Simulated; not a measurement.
**How settings change the result for liquid (Cs,Li)F at 1000 K (112 atoms)**

One fixed geometry of liquid (Cs,Li)F at 1000 K (112 atoms) is solved on a ladder of settings. A setting counts as converged where the r.m.s. difference of forces stays under 1 % of the r.m.s. force.

Program: an electronic-structure code. Level of theory: Kohn-Sham DFT, PBE, PAW (set soft_2), plane waves. Results are calculated unless marked as measured.

Most raw output is cut from this account.

**1. Set-up**

The cell holds 112 atoms: 22 Cs, 34 Li and 56 F. Cell: a = 13.346 Å, b = 13.346 Å, c = 13.346 Å, α = 90.0°, β = 90.0°, γ = 90.0°. 112 atoms (22 Cs, 34 Li, 56 F) placed at random at 2.94 g/cm³, melted at 1600 K for 10 ps at fixed volume with the Lennard-Jones and Coulomb ion parameters for SPC/E (Joung and Cheatham, J. Phys. Chem. B 112, 9020 (2008)), full charges. Snapshot at the end of a hold of 15 ps at 1000 K and zero pressure.

Limits known from the start: The starting topology of bonds comes from the classical model, and needn't be the one that DFT or experiment would give. The ion parameters were fitted for water, not for melts, so the density of this cell may lie well off the real melt's. The Brillouin zone is sampled at Γ only, in a cell whose shortest periodic width is 13 Å. The levels lack spin–orbit coupling, which is large for the heavy elements here.

**2. Plane-wave single point**

The first run fixes the reference, at a cutoff of 420 eV.

The input, input.yaml:

```yaml
crystal:
  lattice:
    - [13.34624, 0.0, 0.0]
    - [0.0, 13.34624, 0.0]
    - [0.0, 0.0, 13.34624]
  atoms:
    - { symbol: Cs, position: [0.50696, 0.09783, 0.27736] }
    - { symbol: Cs, position: [0.93906, 0.69585, 0.0541] }
    - { symbol: Cs, position: [0.68465, 0.53488, 0.18269] }
    - { symbol: Cs, position: [0.45034, 0.71833, 0.79793] }
    - { symbol: Cs, position: [0.28887, 0.14382, 0.81702] }
    - { symbol: Cs, position: [0.45367, 0.3486, 0.01946] }
    - { symbol: Cs, position: [0.97842, 0.87344, 0.54703] }
    - { symbol: Cs, position: [0.04103, 0.24821, 0.04672] }
    - { symbol: Cs, position: [0.78844, 0.31379, 0.98935] }
    - { symbol: Cs, position: [0.90584, 0.23138, 0.37532] }
    - { symbol: Cs, position: [0.24378, 0.70823, 0.57399] }
    - { symbol: Cs, position: [0.2357, 0.07334, 0.40665] }
    - { symbol: Cs, position: [0.82612, 0.03237, 0.71429] }
    - { symbol: Cs, position: [0.53743, 0.74309, 0.29453] }
    - { symbol: Cs, position: [0.05084, 0.1661, 0.65357] }
    - { symbol: Cs, position: [0.50647, 0.39564, 0.7343] }
    - { symbol: Cs, position: [0.73762, 0.53681, 0.8019] }
    - { symbol: Cs, position: [0.90052, 0.38959, 0.59332] }
    - { symbol: Cs, position: [0.4415, 0.66537, 0.03663] }
    - { symbol: Cs, position: [0.67373, 0.82234, 0.61407] }
    - { symbol: Cs, position: [0.24396, 0.39405, 0.60112] }
    - { symbol: Cs, position: [0.42616, 0.97421, 0.57439] }
    - { symbol: Li, position: [0.22505, 0.35891, 0.94564] }
    - { symbol: Li, position: [0.26537, 0.5935, 0.22062] }
    - { symbol: Li, position: [0.65796, 0.2639, 0.22829] }
    - { symbol: Li, position: [0.76155, 0.0898, 0.17782] }
    - { symbol: Li, position: [0.6732, 0.82235, 0.97061] }
    - { symbol: Li, position: [0.28539, 0.36116, 0.19669] }
    - { symbol: Li, position: [0.25053, 0.51854, 0.79446] }
    - { symbol: Li, position: [0.70374, 0.19808, 0.53382] }
    - { symbol: Li, position: [0.89191, 0.6674, 0.34368] }
    - { symbol: Li, position: [0.48224, 0.95591, 0.85578] }
    - { symbol: Li, position: [0.70164, 0.8669, 0.17362] }
    - { symbol: Li, position: [0.81333, 0.88272, 0.34763] }
    - { symbol: Li, position: [0.22009, 0.82552, 0.84602] }
    - { symbol: Li, position: [0.15579, 0.92674, 0.05813] }
    - { symbol: Li, position: [0.8036, 0.74979, 0.79725] }
    - { symbol: Li, position: [0.61114, 0.0751, 0.00476] }
    - { symbol: Li, position: [0.49727, 0.57879, 0.53636] }
    - { symbol: Li, position: [0.01533, 0.64095, 0.7533] }
    - { symbol: Li, position: [0.89005, 0.43623, 0.29731] }
    - { symbol: Li, position: [0.30051, 0.88949, 0.23712] }
    - { symbol: Li, position: [0.02761, 0.43452, 0.83603] }
    - { symbol: Li, position: [0.00541, 0.87408, 0.82624] }
    - { symbol: Li, position: [0.0594, 0.4937, 0.18012] }
    - { symbol: Li, position: [0.98296, 0.94982, 0.25989] }
    - { symbol: Li, position: [0.48818, 0.40195, 0.37205] }
    - { symbol: Li, position: [0.47814, 0.21822, 0.55712] }
    - { symbol: Li, position: [0.16139, 0.34765, 0.35088] }
    - { symbol: Li, position: [0.6614, 0.03106, 0.39698] }
    - { symbol: Li, position: [0.80584, 0.01597, 0.95902] }
    - { symbol: Li, position: [0.18898, 0.61254, 0.00472] }
    - { symbol: Li, position: [0.58705, 0.12823, 0.78171] }
    - { symbol: Li, position: [0.6697, 0.57404, 0.44421] }
    - { symbol: Li, position: [0.26013, 0.13512, 0.13305] }
    - { symbol: Li, position: [0.08982, 0.77958, 0.27382] }
    - { symbol: F, position: [0.7053, 0.15287, 0.33186] }
    - { symbol: F, position: [0.16573, 0.07209, 0.02299] }
    - { symbol: F, position: [0.60806, 0.46972, 0.95218] }
    - { symbol: F, position: [0.56538, 0.96324, 0.72995] }
    - { symbol: F, position: [0.71454, 0.10334, 0.88316] }
    - { symbol: F, position: [0.58409, 0.22546, 0.6644] }
    - { symbol: F, position: [0.54458, 0.37802, 0.22604] }
    - { symbol: F, position: [0.77267, 0.93107, 0.47938] }
    - { symbol: F, position: [0.56793, 0.12803, 0.4856] }
    - { symbol: F, position: [0.08412, 0.8396, 0.95237] }
    - { symbol: F, position: [0.64025, 0.16372, 0.11575] }
    - { symbol: F, position: [0.8521, 0.19679, 0.56466] }
    - { symbol: F, position: [0.75242, 0.70118, 0.39047] }
    - { symbol: F, position: [0.33363, 0.41116, 0.8581] }
    - { symbol: F, position: [0.44985, 0.35499, 0.52493] }
    - { symbol: F, position: [0.66896, 0.71087, 0.82935] }
    - { symbol: F, position: [0.49048, 0.10995, 0.90604] }
    - { symbol: F, position: [0.25849, 0.69405, 0.89175] }
    - { symbol: F, position: [0.90392, 0.65192, 0.85336] }
    - { symbol: F, position: [0.817, 0.97158, 0.24015] }
    - { symbol: F, position: [0.2435, 0.4607, 0.29885] }
    - { symbol: F, position: [0.01924, 0.37068, 0.25797] }
    [... 28 atom lines left out ...]
    - { symbol: F, position: [0.08446, 0.73124, 0.4173] }
    - { symbol: F, position: [0.13686, 0.91541, 0.22633] }
    - { symbol: F, position: [0.84297, 0.89119, 0.87054] }
    - { symbol: F, position: [0.15384, 0.2969, 0.79466] }
    - { symbol: F, position: [0.6227, 0.54535, 0.621] }
    - { symbol: F, position: [0.25781, 0.21596, 0.26118] }
kpoints:
  mp_grid: { grid: [1, 1, 1] }
hamiltonian:
  xc: pbe
scf:
  occupations: { method: fermi_dirac, width: 0.05 }
output:
  forces: true
  stress: true
  populations: true
  dos:
    method: { smearing: { sigma: 0.08 } }
    de: 0.1
    projected: { site_lists: { Cs: [Cs], F: [F], Li: [Li] } }
  eigenvalues: true
  write_density: true
  write_potential: true
  volumetric_format: npy
```

On the command line:

```sh
$ dft run input.yaml --threads 4 --pin off --max-ram 15872MiB --backend cpu --events-out ev --progress --plain --runs-dir out
```

The job ended after 52 s (4 threads of Arm Neoverse V1, shared host; peak memory 3.1 GiB; 3.3 min of CPU time).

The program notes that the exchange-correlation potential is rough where the density is thin.

Read from the output:

```
free energy                                      : -177121.3782 eV
free energy per atom                             : -1581.4409 eV/atom
SCF cycles                                       : 9
pressure                                         : -2.147 GPa
r.m.s. force component                           : 0.44 eV/Å
longest force                                    : 1.526 eV/Å
Fermi energy                                     : 2.838 eV
gap (highest filled to lowest empty level) : 4.54 eV
spilling of the projection                       : 0.006683
```

The r.m.s. force component of 0.44 eV/Å and the pressure of -2.1 GPa set the scale for the differences below.

**3. Support functions low**

With localised support functions most steps grow linearly with size, though the diagonalisation grows faster unless the density matrix is cut; this run measures error and cost at this size.

This step: Kohn-Sham DFT, PBE, PAW (set soft_2), localised support functions (low).

input.yaml, the sections that differ from step 2:

```yaml
scf:
  occupations: { method: fermi_dirac, width: 0.05 }
  eigensolver: { kind: { support_functions: { accuracy: low } } }
  max_iter: 150
output:
  forces: true
  stress: true
  populations: true
  dos:
    method: { smearing: { sigma: 0.15 } }
    de: 0.1
    projected: { site_lists: { Cs: [Cs], F: [F], Li: [Li] } }
  eigenvalues: true
# crystal, kpoints, hamiltonian: as in step 2
```

Wall time 5.9 min (4 threads); peak memory 7.4 GiB; 23 min of CPU time.

The program notes that the band table was not solved further than the SCF left it and it switched symmetry off.

Keys that differ from the reference: support_functions.accuracy = "low" and scf.max_iter = 150.

Forces differ from the reference by 0.54 meV/Å r.m.s., 0.12 % of their size, well within a tolerance of 1 %; the energy by -3.8 meV/atom. It took 5.9 min and 15 cycles; the reference's time can't be set against it, since the two runs asked for unlike analyses.

**4. Accuracy high**

The program's preset is set to high. The cutoff stays at 420 eV, so this doesn't test the plane-wave basis.

This step: Kohn-Sham DFT, PBE, PAW (set soft_2), plane waves.

input.yaml, the sections that differ from step 3:

```yaml
scf:
  occupations: { method: fermi_dirac, width: 0.05 }
output:
  forces: true
  stress: true
  populations: true
  dos:
    method: { smearing: { sigma: 0.08 } }
    de: 0.1
    projected: { site_lists: { Cs: [Cs], F: [F], Li: [Li] } }
  eigenvalues: true
accuracy: high
# crystal, kpoints, hamiltonian: as in step 3
```

It took 57 s on 4 threads; peak memory 3.4 GiB.

Forces differ from the reference by 0.005 meV/Å r.m.s., 0.0011 % of their size, well within a tolerance of 1 %.

**5. Support functions medium**

The cell is solved in localised support functions. Besides, the program derives a nominal cutoff of 631 eV for this run, against the reference's 420.

This step: Kohn-Sham DFT, PBE, PAW (set soft_2), localised support functions (medium).

input.yaml, the sections that differ from step 4:

```yaml
scf:
  occupations: { method: fermi_dirac, width: 0.05 }
  eigensolver: { kind: { support_functions: { accuracy: medium } } }
  max_iter: 150
output:
  forces: true
  stress: true
  populations: true
  dos:
    method: { smearing: { sigma: 0.1 } }
    de: 0.1
    projected: { site_lists: { Cs: [Cs], F: [F], Li: [Li] } }
  eigenvalues: true
# crystal, kpoints, hamiltonian: as in step 4
# accuracy: removed
```

It took 7.1 min on 4 threads; peak memory 7.5 GiB.

Keys that differ from the reference: support_functions.accuracy = "medium" and scf.max_iter = 150.

Forces differ from the reference by 0.48 meV/Å r.m.s., 0.11 % of their size, well within a tolerance of 1 %; the energy by -3.8 meV/atom. It took 7.1 min and 18 cycles; the reference's time can't be set against it, since the two runs asked for unlike analyses.

**6. Functional PBEsol**

PBEsol restores the gradient expansion of exchange for slowly varying densities and usually gives shorter bonds in solids than PBE.

This step: Kohn-Sham DFT, PBEsol, PAW (set soft_2), plane waves.

input.yaml, the sections that differ from step 5:

```yaml
hamiltonian:
  xc: pbesol
scf:
  occupations: { method: fermi_dirac, width: 0.05 }
output:
  forces: true
  stress: true
  populations: intrinsic
  dos:
    method: { smearing: { sigma: 0.08 } }
    de: 0.1
    projected: { site_lists: { Cs: [Cs], F: [F], Li: [Li] } }
  eigenvalues: true
# crystal, kpoints: as in step 5
```

Elapsed: 51 s, on 4 threads; peak memory 3.1 GiB.

Forces differ from the reference by 49 meV/Å r.m.s., 11 % of their size; the pressure by -1.2 GPa and the gap by -0.011 eV.

**7. A changed input**

The input is spoilt on purpose; the run shows how that looks.

This step: Kohn-Sham DFT, PBE, PAW (set soft_2), localised support functions (low), truncated density matrix.

input.yaml, the sections that differ from step 6:

```yaml
hamiltonian:
  xc: pbe
scf:
  occupations: { method: fermi_dirac, width: 0.05 }
  eigensolver:
    kind:
      support_functions: { accuracy: low, density_matrix: { truncated: {} } }
  max_iter: 50
output:
  forces: true
  eigenvalues: true
  populations: true
# crystal, kpoints: as in step 6
```

Wall time 0.03 s (4 threads); peak memory 0.032 GiB.

The run ended with an error.

The program's message: “Error: 2 input errors — fix all and re-run”

The fault in the input: levels asked of a truncated density matrix (support_functions.accuracy = "low" and support_functions.density_matrix.truncated = {}). The fix is to ask for no levels or populations, or keep the full density matrix.

**8. All settings compared**

Differences are against the plane-wave reference (Kohn-Sham DFT, PBE, PAW (set soft_2), plane waves), whose r.m.s. force component is 0.440 eV/Å. Energies are set beside the reference only for runs with its functional, potentials and electron count. Times are for 4 threads of Arm Neoverse V1, shared host. The reference's time includes grids, which some other runs skip.

```tsv
run	Δ force, r.m.s. (meV/Å)	share of r.m.s. force (%)	Δ energy (meV/atom)	Δ pressure (GPa)	Δ gap (eV)	cycles	time	host memory (GiB)
reference	-	-	-	-	-	9	52 s	3.1
support functions low	0.543	0.123	-3.84	0.001	-0.002	15	5.9 min	7.4
accuracy high	0.005	0.0011	0	0	1.0e-4	11	57 s	3.4
support functions medium	0.482	0.110	-3.84	7.0e-4	-4.0e-4	18	7.1 min	7.5
functional PBEsol	48.7	11.1	-	-1.20	-0.0112	10	51 s	3.1
```

**9. The reference in detail**

The comparisons rest on this run, so its electronic structure is set out here.

Length of the force by element:

```tsv
element	coordination	atoms	mean length of the force (eV/Å)	spread	least	most
Cs	all	22	0.741	0.321	0.246	1.44
F	all	56	0.754	0.330	0.111	1.53
Li	all	34	0.579	0.200	0.174	0.986
```

Löwdin charges by element (they lack the spilled electrons, 0.041 e an atom on average):

```tsv
element	coordination	atoms	mean charge (e)	spread	least	most
Cs	all	22	0.938	0.0123	0.921	0.976
F	all	56	-0.763	0.0101	-0.788	-0.743
Li	all	34	0.786	0.0157	0.750	0.819
```

States in the cell by windows of 1 eV, zero at the Fermi level; the larger projections on atomic orbitals stand beside the total:

```tsv
from (eV)	to (eV)	total	F p	Cs p	Li s
-14	-10	0.0	0.0	0.0	0.0
-10	-9	2.8	0.1	2.7	0.0
-9	-8	58.4	2.7	54.8	0.3
-8	-7	68.7	3.4	64.5	0.3
-7	-6	2.0	0.1	1.9	0.0
-6	-5	1.1	1.1	0.0	0.0
-5	-4	92.8	87.7	1.2	2.2
-4	-3	164.0	156.4	3.2	1.3
-3	-2	78.1	74.5	2.0	0.3
-2	2	0.0	0.0	0.0	0.0
2	3	3.4	0.1	0.0	1.5
3	4	22.2	1.1	0.4	7.5
4	5	52.6	1.5	0.4	11.0
```

The curve was stored every 0.10 eV, coarse against its broadening of 0.08 eV, so these counts are rough.

Between -26 and -14 eV lie 156 more states.

The stored curve holds about 624 of the 692 electrons; the rest, give or take the few that broadening carries across the Fermi level, lie in deeper levels below its range.

The levels nearest the highest filled one (over half full), pooled over k-points and spins:

```tsv
level less the highest filled one (eV)	occupation
-0.137	2
-0.121	2
-0.0838	2
-0.0165	2
-5.0e-4	2
0	2
4.54	0
5.28	0
5.40	0
5.51	0
5.66	0
5.80	0
```

Electrostatic potential energy in the bc plane at fractional x = 0.251, with atoms of Cs and Li and F within 0.2 Å of it. With pseudopotentials it is smooth inside the atoms' cores, unlike the true potential.

Values in eV, 13 rows by 16 columns, each cell a mean:
```
  7   7   5   6   4 -12  -7   5   5   3   1  -1   7   5   5   6
  5  -5 -13  -3   4   2   3   4   1   5  -6 -18   0  -8   3   6
  4 -14 -21 -10   6   8   6  -4 -20  -1   7   7   2  -4   5   7
  6   2  -2   3   6   5   2   1  -1   4   6   5   5   6   8   7
  6   6   7   7   4 -12 -19  -9   4   5  -5 -12  -3   5   6   6
  5   6   7   8   4 -15 -20 -12   3   2 -17 -19 -15   3   5   5
 -3  -7   2   6   6   2  -1   3   5   4  -3 -10  -1   5   6   4
-19 -20 -11   5   5   4   5   6   7   6   6   6   7   8   8   3
 -7 -13  -1   3   5   4   2 -10   4   6   6   7   7   7   7   5
  6   5   2 -22  -3   1  -1 -12   0 -10   0   7   7   3  -1   5
  7   0  -5   1   5  -8  -5   5   3 -11   0   7   7   4   2   6
  7  -3 -14   2 -10  -1   5   7   7   5   5   7   7   6   5   6
  8   7   6   5 -12  -2   5   7   6   2   2   6   6   6   5   6
```
Columns run along b (13.3 Å; values clipped at the 3rd and 97th percentile), rows up along c (13.3 Å). Atoms in or near the plane, at fractional coordinates: Cs at (0.71, 0.57), Cs at (0.39, 0.60), Li at (0.59, 0.22), Li at (0.52, 0.79), Li at (0.14, 0.13), F at (0.69, 0.89), F at (0.46, 0.30), F at (0.28, 0.07), F at (0.22, 0.26).

(Continued in part 2 of 2.)

[Logs are printed without paths, hosts, clocks, repeated set-up lines and the standing remarks that a program may print on its own settings, such as how far it seeks lower states.]

[Hosts, paths, dates, database ids (printed as entryN), source tags and the programs' standing remarks are cut or masked in the printed files.]
